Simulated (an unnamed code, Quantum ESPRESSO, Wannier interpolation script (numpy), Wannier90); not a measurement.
# CoPd: anisotropy of the anomalous Hall effect

Aim: see how the Hall vector of CoPd follows the direction of the moments.

Main program and level: unnamed code; PBEsol, plane waves, spinors with spin–orbit coupling; Wannier interpolation.

## Step 1: The structure

It takes space group R-3m (No. 166, trigonal). Conventional cell: a = 2.692 Å, b = 2.692 Å, c = 12.882 Å, α = 90.00°, β = 90.00°, γ = 120.00°. Nearest to Co lie 6 Pd at 2.65 Å and 6 Co at 2.69 Å. Nearest to Pd lie 6 Co at 2.65 Å and 6 Pd at 2.69 Å. Farther neighbours are not listed.

The cell is taken from the Materials Project. The cell comes from a database of computed structures and need not be a phase that has been made.

## Step 2: The state with spin–orbit coupling, the unnamed code

Anomalous and spin Hall currents need spin–orbit coupling here, so the states are spinors from the start. The run fixes the density and the energy scale for the windows of the Wannier step. With the coupling on, the direction of the moments lowers the symmetry and decides which components may be finite. A path through the zone is solved too, as a test for the model.

Starting order: parallel moments, majority spin along (0.00, 0.00, 1.00).

The input, input.yaml:

```yaml
crystal:
  lattice:
    - [1.3459330638, 0.7770748167, 4.2939193827]
    - [-1.3459330638, 0.7770748167, 4.2939193827]
    - [0.0, -1.5541496334, 4.2939193827]
  atoms:
    - { symbol: Co, position: [0.0, 0.0, 0.0], spin: 2.0, spin_axis: [0.0, 0.0, 1.0] }
    - { symbol: Pd, position: [0.5, 0.5, 0.5] }
kpoints:
  mp_grid: { grid: [9, 9, 9] }
  band_path:
    path:
      - [0.0, 0.0, 0.0]
      - [0.5, 0.5, 0.5]
      - [0.8114996686, 0.1885003314, 0.5]
      - [0.5, -0.1885003314, 0.1885003314]
      - [0.5, 0.0, 0.0]
      - [0.0, 0.0, 0.0]
    npoints: 15
scf:
  occupations: { method: fermi_dirac, width: 0.05 }
  n_extra_bands: 19
  max_iter: 120
  lower_state_search: "off"
hamiltonian:
  xc: pbesol
  pseudopotentials: { kind: nc_fr }
magnetization:
  noncollinear: true
  spin_orbit: true
basis:
  ecutwfc: 1040.0
output:
  write_bands: true
  eigenvalues: true
checkpoint:
  write: ck
```

Started as:

```bash
$ dft run input.yaml --threads 4 --pin off --max-ram 9216MiB --backend cpu --events-out ev --progress --plain --runs-dir out
```

Numbers of over 12 decimals in the logs are rounded to 6 here.

The program printed:

```text
Warning: basis.ecutwfc = 1040 eV is below the records' recommended 1306.14654 eV, and the density's cutoff is lower with it unless basis.ecutrho_ratio is high enough to keep the records' density cutoff: compare with a run at a higher cutoff
[...]
k-point 0: bands = [... 31 lower, 17.1772, 17.6694, 17.8185, 18.3057, 18.3834, 18.8081, 18.8129, 19.2379, ... 15 higher]
  k-point 1: bands = [... 31 lower, 16.8566, 17.2686, 17.6571, 17.9616, 18.2947, 18.4500, 19.2095, 20.2292, ... 15 higher]
  k-point 2: bands = [... 31 lower, 17.0639, 17.2428, 17.4413, 17.6554, 18.1174, 18.7222, 19.0401, 22.0485, ... 15 higher]
  k-point 84: bands = [... 31 lower, 16.7411, 17.0994, 17.1681, 17.5563, 17.8474, 18.0147, 18.1429, 18.8523, ... 15 higher]
[key lines of the parts left out:]
SCF converged after 15 iterations
Magnetization: |M| = 2.1095 μB,  M = (+0.0000, +0.0000, +2.1095) μB
Free energy (F): -7827.207307 eV
Fermi energy:    18.593761 eV
```

Run time: 43 s. Hardware: 4 threads of Intel Xeon Platinum 8488C (Sapphire Rapids), shared host; peak memory 1 GiB.

This step gave:

```yaml
fermi_energy: 18.59 eV
magnetization: 2.109 μB
```

The run ends ferromagnetic, in the typed pattern.

The cutoff lies under the one recommended for these potentials, to save time; total energies need not be converged at it.

## Step 3: The Wannier set

The dense sums are done on a tight-binding model made from this coarse mesh. The frozen window covers the Fermi energy, where the model has to be best; the outer window reaches high to give the trial orbitals states to project on.

Trial orbitals: Co 4s, Co 4p, Co 3d, Pd 5s, Pd 5p and Pd 4d (36 spinor functions). The windows are counted from the Fermi energy of the run before: outer to 43.9 eV above it, frozen to 3.0 eV.

input.yaml, the sections that differ from step 2:

```yaml
kpoints:
  mp_grid: { grid: [9, 9, 9] }
checkpoint:
  read: ck
  post_process_only: true
output:
  wannier:
    kmesh: [6, 6, 6]
    projections:
      - { species: Co, l: s, shell: 4 }
      - { species: Co, l: p, shell: 4 }
      - { species: Co, l: d, shell: 3 }
      - { species: Pd, l: s, shell: 5 }
      - { species: Pd, l: p, shell: 5 }
      - { species: Pd, l: d, shell: 4 }
    seedname: w
    disentanglement: { window: [10.3, 62.53], frozen_window: [10.3, 21.59] }
# crystal, scf, hamiltonian, magnetization, basis: as in step 2
```

The program printed:

```text
[...]
Co: the file doesn't list 4p, so it is added from the neutral free atom
Pd: the file doesn't list 5s, so it is added from the neutral free atom
Pd: the file doesn't list 5p, so it is added from the neutral free atom
[...]
Crystal: 2 atoms, lattice volume = 26.946 Å³
Basis set: ecut = 1040 eV, 2045 PW (Γ), FFT grids on a1−a3, a2−a3, a3
[...]
--- Band table (eV; the first three rows and the last of 85) ---
  k-point 0: bands = [... 31 lower, 17.1772, 17.6694, 17.8185, 18.3057, 18.3834, 18.8081, 18.8129, 19.2379, ... 15 higher]
  k-point 1: bands = [... 31 lower, 16.8566, 17.2686, 17.6571, 17.9616, 18.2947, 18.4500, 19.2095, 20.2292, ... 15 higher]
  k-point 2: bands = [... 31 lower, 17.0639, 17.2428, 17.4413, 17.6554, 18.1174, 18.7222, 19.0401, 22.0485, ... 15 higher]
  k-point 84: bands = [... 31 lower, 16.7411, 17.0994, 17.1681, 17.5563, 17.8474, 18.0147, 18.1429, 18.8523, ... 15 higher]
[key lines of the parts left out:]
Magnetization: |M| = 2.1095 μB,  M = (-0.0000, +0.0000, +2.1095) μB
Free energy (F): -7827.207307 eV
Fermi energy:    18.593761 eV
```

The job ended after 4.7 min (4 threads; peak memory 3.1 GiB; 18 min of CPU time).

The run warns that some states missed the solver's threshold; the test on the path below shows whether that reached the model.

The run wrote the overlaps, projections and energies for the next step.

## Step 4: Berry-phase sums

The Berry curvature peaks sharply where spin–orbit coupling splits states near the Fermi energy, so the sum is repeated on finer meshes, and a temperature smooths the occupation step.

A script picks the subspace from the projections, lowers the spread by a short descent, and takes spin and orbital operators from the orthonormalised projections. Pairs of states closer than 0.02 eV are damped in the spin and orbital sums (the key broadening serves the optics alone). Meshes are rounded to multiples of the Wannier mesh, and the results are averaged over the point group, which imposes its zeros and equalities. The tops of the windows are set anew from the energies on the Wannier mesh. The key l_leaves_out drops the listed p shells from the orbital operator. Vectors are given as (σ_yz, σ_zx, σ_xy). The axis is that of the majority spin, which the programs print as a positive magnetization (up less down electrons); the magnetic moment of electrons points against their spin, so papers that count along it give the other sign.

The input, berry.in:

```
seed = w
model = projections
fermi_energy = 18.59376
temperature = 100
threads = 4
electrons = 19
moments = 0.000 -0.000 1.846  0.000 -0.000 0.245
meshes = 30 30 30  60 60 60  90 90 90
reduce_mesh = true
outer_window = 10.3 60.67
frozen_window = 10.3 21.59
subspace_iterations = 15
spread_steps = 150
start = atomic
l_leaves_out = 2 5  # p shells of the metals
broadening = 0.1
plane = -0.0 -0.5 -0.5  0 1 0  0 0 1
plane_points = 61
node_window = 0.2
node_mesh = 14
tight_binding_limit = true
bands_file = bands.tsv
path = 0 0 0  0.5 0.5 0.5  0.81149967 0.18850033 0.5  0.5 -0.18850033 0.18850033  0.5 0 -0  0 0 0
check_window = 1.5
```

Started as:

```bash
$ python berry.py berry.in
```

The program printed:

```text
Wannier interpolation of Berry-phase quantities

 bands 86, functions 36, k-points 216 (6 6 6), neighbours 8
 states in the outer window: 58 to 69; frozen: 20 to 24
 subspace: Omega_I = 24.4274 A^2 after 15 iterations; least singular value of the projections 3.66e-02; spread descent 62 steps; share on the trial orbitals 0.9924
 total spread 39.6653 A^2
   n      centre (A)                     spread (A^2)
   1    0.0000    0.0000    0.0000     1.4071
   2    0.0000    0.0000    0.0000     1.4250
   3    0.0000    0.0000    0.0000     1.7722
   4    0.0000    0.0000    0.0000     1.8090
   5    0.0000    0.0000    0.0000     1.6314
   6    0.0000    0.0000    0.0000     1.6776
[...]
sums are averaged over 12 operations of the point group (6 with time reversal)
 Fermi level of the model for 19 electrons at 100 K: 18.5573 eV (-36 meV from the typed one)

 bands on the path within 1.5 eV of the Fermi level: miss against the run's own, r.m.s. 3.4 meV, largest 39 meV (1114 levels)
 model ready after 86 s

 anomalous Hall conductivity at the Fermi level (S/cm)
   mesh            T = 0: yz          zx          xy    |  T: yz          zx          xy       seconds   points summed
   30   30   30          0.0         0.0      -263.2  |         0.0         0.0      -117.8      34.1     27000
   60   60   60          0.0         0.0      -204.7  |         0.0         0.0      -192.7      29.8     25056
   90   90   90          0.0         0.0      -156.9  |         0.0         0.0      -139.1      73.7     74304
 mesh 30 30 30: spin Hall z:xy x:yz y:zx     318.0    1505.8     785.4; orbital    1360.8    2235.9    1955.5; Nernst   0.000   0.000  -1.554
 mesh 60 60 60: spin Hall z:xy x:yz y:zx     339.0    1531.6     798.4; orbital    1355.7    2244.0    1949.7; Nernst   0.000   0.000  -0.106
 mesh 90 90 90: spin Hall z:xy x:yz y:zx     337.4    1466.4     850.8; orbital    1348.7    2241.8    1969.2; Nernst   0.000   0.000  -0.436
 without the off-diagonal position elements, mesh 60 60 60, at T:         0.0         0.0      -187.9
 largest part removed by the averaging on the shifted mesh 30 30 30 (noise of model and mesh): ahc 96, shc 143, ohc 88

 at the Fermi level, T = 100 K: states below 18.999, density of states 2.151 /eV a cell
 anomalous Nernst conductivity yz zx xy (A/(m K)):     0.000     0.000    -0.436
 plasma energies xx yy zz (eV):    6.286    6.286    5.656
 spin moment of the model (muB):    0.000    0.000    2.181
 orbital moment about the atoms (muB):   0.0000   0.0000   0.1509
 spin Hall conductivity ((hbar/e) S/cm); rows current, columns field
   x       170.4        0.0        0.0
             0.0     -170.4     1466.4
             0.0     -850.8        0.0
   y         0.0     -170.4    -1466.4
          -170.4        0.0        0.0
           850.8        0.0        0.0
   z         0.0      337.4        0.0
          -337.4        0.0        0.0
             0.0        0.0        0.0
 orbital (atom-centred) Hall conductivity ((hbar/e) S/cm); rows current, columns field
   x      -181.0        0.0        0.0
             0.0      181.0     2241.8
             0.0    -1969.2        0.0
   y         0.0      181.0    -2241.8
           181.0        0.0        0.0
          1969.2        0.0        0.0
   z         0.0     1348.7        0.0
         -1348.7        0.0        0.0
             0.0        0.0        0.0
[...]
curvature map on 61 x 61 points: largest |Omega| x y z (A^2)       60.8       72.7       38.7

 touching points of neighbouring bands within 0.2 eV: 24 found (23 s; the search isn't exhaustive)
    k (fractional)              lower band  E-EF (eV)  Chern number
  -0.0680  -0.0443   0.4545       18      -0.051 line or unresolved
  -0.0443  -0.0677   0.4546       18      -0.051 line or unresolved
   0.4541  -0.0697  -0.0443       18      -0.050 line or unresolved
  -0.0695   0.4541  -0.0443       18      -0.050 line or unresolved
  -0.0443   0.4538  -0.0705       18      -0.050 line or unresolved
   0.4538  -0.0443  -0.0705       18      -0.050 line or unresolved
   0.0550   0.0467  -0.4578       18      -0.055 line or unresolved
   0.0504  -0.4583   0.0497       18      -0.056 line or unresolved
  -0.4583   0.0503   0.0497       18      -0.056 line or unresolved
  -0.4785  -0.4785   0.0051       17      -0.082       +1
  -0.4784   0.0051  -0.4784       17      -0.082       +1
   0.0051  -0.4784  -0.4784       17      -0.082       +1
   0.1408   0.0502  -0.4514       18       0.000 line or unresolved
   0.0501   0.1409  -0.4515       18       0.000 line or unresolved
   0.0502  -0.4513   0.1403       18      -0.001 line or unresolved
  -0.4513   0.0502   0.1403       18      -0.001 line or unresolved
  -0.4514   0.1406   0.0501       18      -0.001 line or unresolved
   0.1406  -0.4514   0.0501       18      -0.001 line or unresolved
  -0.0502   0.4513  -0.1403       18      -0.001 line or unresolved
   0.4513  -0.0502  -0.1403       18      -0.001 line or unresolved
  -0.1408  -0.0502   0.4514       18       0.000 line or unresolved
  -0.0501  -0.1409   0.4515       18       0.000 line or unresolved
   0.4514  -0.1406  -0.0501       18      -0.001 line or unresolved
  -0.1406   0.4514  -0.0501       18      -0.001 line or unresolved

 done after 273 s
```

Wall time 4.6 min (4 threads); peak memory 0.98 GiB.

Counting electrons on the dense mesh moves the Fermi energy by -36 meV from the typed one; the mesh and smearing of the self-consistent run and the miss of the model all enter. All sums of the script use the moved value.

The model follows the run's bands within 1.5 eV of the Fermi energy to 3.4 meV r.m.s. and 39 meV at worst, inside the 50 and 400 meV that were set as limits.

On the meshes from coarse to fine the Hall conductivity along the spin axis at 100 K reads -118, -193 and -139 S/cm. The last step changes it by about 39 %, so the sum is not converged.

On the meshes from coarse to fine the spin Hall component z:xy at 100 K reads 318, 339 and 337 (hbar/e) S/cm. The last step changes it by under 1 %, so at the Fermi energy the sum has settled for this model.

T = 100 K, mesh [90, 90, 90]. Anomalous Hall conductivity, xy against shift of the Fermi energy, zero at the neutral filling:

```
shift of the Fermi energy (eV)  anomalous Hall conductivity, xy (S/cm)
                         -1.50                                    -505
                         -1.40                                    -968
                         -1.30                                   -1776
                         -1.20                                   -2304
                         -1.10                                   -3108
                         -1.00                                   -2194
                         -0.90                                   -2099
                         -0.80                                   -1580
                         -0.65                                   -1586
                         -0.55                                   -1150
                         -0.45                                    -742
                         -0.35                                    -434
                         -0.25                                    -261
                         -0.15                                    -235
                         -0.05                                    -198
                          0.00                                    -139
                          0.05                                   -88.7
                          0.15                                     145
                          0.25                                     376
                          0.35                                     128
                          0.45                                     184
                          0.55                                     736
                          0.65                                    1181
                          0.80                                    1221
                          0.90                                     748
                          1.00                                     451
                          1.10                                     264
                          1.20                                     198
                          1.30                                     152
                          1.40                                     122
                          1.50                                     101
```

T = 100 K, mesh [90, 90, 90]. The spin Hall conductivity, z:xy by shift of the Fermi energy, zero at the neutral filling:

```
shift of the Fermi energy (eV)  spin Hall conductivity, z:xy ((hbar/e) S/cm)
                         -1.50                                           326
                         -1.40                                           389
                         -1.30                                           452
                         -1.20                                           653
                         -1.10                                           376
                         -1.00                                           631
                         -0.90                                           885
                         -0.80                                           874
                         -0.65                                           384
                         -0.55                                           245
                         -0.45                                           337
                         -0.35                                           497
                         -0.25                                           482
                         -0.15                                           452
                         -0.05                                           361
                          0.00                                           337
                          0.05                                           359
                          0.15                                           384
                          0.25                                           298
                          0.35                                           206
                          0.45                                           295
                          0.55                                           624
                          0.65                                           821
                          0.80                                           862
                          0.90                                           543
                          1.00                                           316
                          1.10                                           212
                          1.20                                           171
                          1.30                                           143
                          1.40                                           122
                          1.50                                           107
```

## Step 5: The state with spin–orbit coupling, the unnamed code

The moments are set along another axis, and the chain is run anew.

Starting order: parallel moments, majority spin along (1.00, 0.00, 0.00).

input.yaml, the sections that differ from step 3:

```yaml
crystal:
  lattice:
    - [1.3459330638, 0.7770748167, 4.2939193827]
    - [-1.3459330638, 0.7770748167, 4.2939193827]
    - [0.0, -1.5541496334, 4.2939193827]
  atoms:
    - { symbol: Co, position: [0.0, 0.0, 0.0], spin: 2.0, spin_axis: [1.0, 0.0, 0.0] }
    - { symbol: Pd, position: [0.5, 0.5, 0.5] }
kpoints:
  mp_grid: { grid: [9, 9, 9] }
  band_path:
    path:
      - [0.0, 0.0, 0.0]
      - [0.5, 0.5, 0.5]
      - [0.8114996686, 0.1885003314, 0.5]
      - [0.5, -0.1885003314, 0.1885003314]
      - [0.5, 0.0, 0.0]
      - [0.0, 0.0, 0.0]
    npoints: 15
output:
  write_bands: true
  eigenvalues: true
checkpoint:
  write: ck
# scf, hamiltonian, magnetization, basis: as in step 3
```

Started as:

```bash
$ dft run input.yaml --threads 4 --pin off --max-ram 9216MiB --backend cpu --events-out ev --progress --plain --runs-dir out
```

The program printed:

```text
[...]
Crystal: 2 atoms, lattice volume = 26.946 Å³
Basis set: ecut = 1040 eV, 2045 PW (Γ), FFT grids on a1−a3, a2−a3, a3
Bands: 54, of which v1, the nominal top of the filled ones, is band 35 counted from 1 (34 counted from 0)
Symmetry: 4 space group operations
[...]
k-points: 205 of 729
[...]
k-point 0: bands = [... 31 lower, 17.1766, 17.7448, 17.7462, 18.3445, 18.3458, 18.8083, 18.8125, 19.2823, ... 15 higher]
  k-point 1: bands = [... 31 lower, 16.8405, 17.2614, 17.6566, 17.9642, 18.3037, 18.4418, 19.2099, 20.2292, ... 15 higher]
  k-point 2: bands = [... 31 lower, 17.0442, 17.2456, 17.4421, 17.6445, 18.1283, 18.7180, 19.0416, 22.0482, ... 15 higher]
  k-point 204: bands = [... 31 lower, 16.7368, 17.0864, 17.1714, 17.5584, 17.8627, 18.0165, 18.1273, 18.8588, ... 15 higher]
[key lines of the parts left out:]
SCF converged after 14 iterations
Magnetization: |M| = 2.1098 μB,  M = (+2.1098, +0.0000, +0.0000) μB
Free energy (F): -7827.207055 eV
Fermi energy:    18.593450 eV
```

Wall time 57 s (4 threads); peak memory 1.6 GiB; 3.7 min of CPU time.

This step gave:

- Fermi energy: 18.59 eV
- magnetization: 2.110 μB

The run ends ferromagnetic, in the typed pattern.

(Part 1 of 2 ends here.)

[Logs and program files are shortened in this print: banners, set-up blocks, solver, clock and traceback lines can be left out without a mark of their own.]

[Logs are printed without paths, hosts, clocks, repeated set-up lines and the standing remarks that a program may print on its own settings, such as how far it seeks lower states.]

[Hosts, paths, dates, database ids (printed as entryN), source tags and the programs' standing remarks are cut or masked in the printed files.]

[Where a cell is said to come from a database of computed structures, the database is the Materials Project.]

[Lattice constants of own cells that a recipe calls measured were typed without a cited source.]

[This study's Quantum ESPRESSO runs used version 7.5.]
